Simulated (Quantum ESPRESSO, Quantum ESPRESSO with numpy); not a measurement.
## Mg2NCl: gap against imposed strain, fitted and tested on a withheld row

System: Mg2NCl, 2 Mg, 1 N and 1 Cl in the cell. From the study “Mg2NCl under biaxial strain, [001] free”.

Method: DFT PBE, scalar-relativistic, plane waves, SSSP efficiency pseudopotentials (Quantum ESPRESSO 7.5). Settings shared by all rows: cutoff 60 Ry, 9×9×9 k-mesh. Under compression the gap changes by +10 meV for each per cent of compression (line through 5 points, worst residual 4 meV). Under tension the gap changes by -37 meV for each per cent of tension (line through 5 points, worst residual 3 meV). Semilocal functionals usually give gaps that are too small, and light masses that are too light along with them.

In-plane strain imposed, axis [001] free.

The table, with one value held back:

| imposed strain | gap (eV) |
| --- | --- |
| -0.02 | 2.2566 |
| -0.015 | 2.2573 |
| -0.01 | 2.2539 |
| -0.005 | 2.2481 |
| 0 | 2.2363 |
| 0.005 | 2.2210 |
| 0.01 | 2.2051 |
| 0.015 | 2.1850 |
| 0.02 | ? |

Choose a law, fit it, and give the withheld gap (imposed strain = 0.02).

**Law.** While the same band edges bound the gap, it moves smoothly with the deformation; a parabola in x, the imposed strain holds the slope and its change. In symbols, E_g = c0 + c1 x + c2 x², with gap in eV.

**Fit.** Least squares on 8 rows gives c0 = 2.23644, c1 = -2.42679 and c2 = -69.7857.

| imposed strain | computed | fit | computed − fit |
| --- | --- | --- | --- |
| -0.02 | 2.2566 | 2.25706 | -0.00046 |
| -0.015 | 2.2573 | 2.25714 | 0.00016 |
| -0.01 | 2.2539 | 2.25373 | 0.00017 |
| -0.005 | 2.2481 | 2.24683 | 0.00127 |
| 0 | 2.2363 | 2.23644 | -0.00014 |
| 0.005 | 2.2210 | 2.22256 | -0.00156 |
| 0.01 | 2.2051 | 2.20519 | -0.00009 |
| 0.015 | 2.1850 | 2.18434 | 0.00066 |

The slope at x = 0 is -2.43 eV per unit of imposed strain.

**Prediction.** At imposed strain = 0.02 the law predicts 2.15999 eV. The computed value is 2.1623 eV, 0.00231 above the prediction (0.1 % of it). The row lies beyond the fitted rows, so this is an extrapolation. The miss is 3 times the rms residual of the fit, 0.00077.

Measured cost of this study's runs, whether or not they are used above (Quantum ESPRESSO's pw.x, PBE, Mg2NCl, 4 atoms, cutoff 60 Ry), all on 4 MPI ranks of Arm Neoverse V1, shared host:

| run | k-mesh | dense mesh | runs | wall time |
| --- | --- | --- | --- | --- |
| SCF | 6×6×6 | – | 1 | 26 s |
| cell relaxation | 9×9×9 | – | 1 | 6.5 min |
| SCF | 9×9×9 | – | 1 | 81 s |
| relaxation of atoms | 9×9×9 | – | 10 | 81 s to 2.8 min each |
| states at fixed density | 12×12×12 | 12×12×12 | 9 | 3.1 to 3.2 min each |
| bands at fixed density | – | – | 18 | 59 s to 2.7 min each |

Each time is that of one step. Some steps read the files of earlier runs, which need not all be listed here.

[Hosts, paths, dates, database ids (printed as entryN), source tags and the programs' standing remarks are cut or masked in the printed files.]
